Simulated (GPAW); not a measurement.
KI (Fm-3m), treated twice.

```xyz
2
Lattice="0.0000 3.5328 3.5328 3.5328 0.0000 3.5328 3.5328 3.5328 0.0000" Properties=species:S:1:pos:R:3 pbc="T T T"
K     0.0000    0.0000    0.0000
I     3.5328    3.5328    3.5328
```

The cell and positions come from the Crystallography Open Database and are kept as given unless a step says otherwise. Spin-orbit coupling is left out unless a run names it.

The first (GPAW, G0W0 on PBE, PAW, 4×4×4 mesh, 188 bands, screening to 96 eV, Godby-Needs plasmon pole) moved the gap on the mesh from 3.98 eV to 6.03 eV.

Q: What gap does the second give (GPAW, one-shot Hartree-Fock on PBE, PAW, 4×4×4 mesh, static)?

10.57 eV, that is +4.54 eV from the first. Without screening, exchange opens the gap far too much.

Measured cost of this study's runs, whether or not they are used above (GPAW, KI, 2 atoms, cutoff 450 eV), all on 4 MPI ranks of Arm Neoverse V2, shared host:

| run | level | k-mesh | bands | screening cutoff | frequencies | wall time |
| --- | --- | --- | --- | --- | --- | --- |
| SCF | PBE | 6×6×6 | – | – | – | 5.1 s |
| states at fixed density | PBE | 4×4×4 | 415 | – | – | 16 s |
| G0W0 | PBE | 4×4×4 | 188 | 96 eV | plasmon pole | 34 s |
| hybrid levels | Hartree-Fock on PBE | 4×4×4 | – | – | – | 2.4 s |

Each time is that of one step. Some steps read the files of earlier runs, which need not all be listed here.

[Paths, hosts, dates, memory and timing lines, banners, echoed tables and standing remarks are left out of the program output.]

[Logs are printed without paths, hosts, clocks, repeated set-up lines and the standing remarks that a program may print on its own settings, such as how far it seeks lower states.]

[Runs of the session that timed out or met a known fault of the program may be left out.]

[Hosts, paths, dates, database ids (printed as entryN), source tags and the programs' standing remarks are cut or masked in the printed files.]
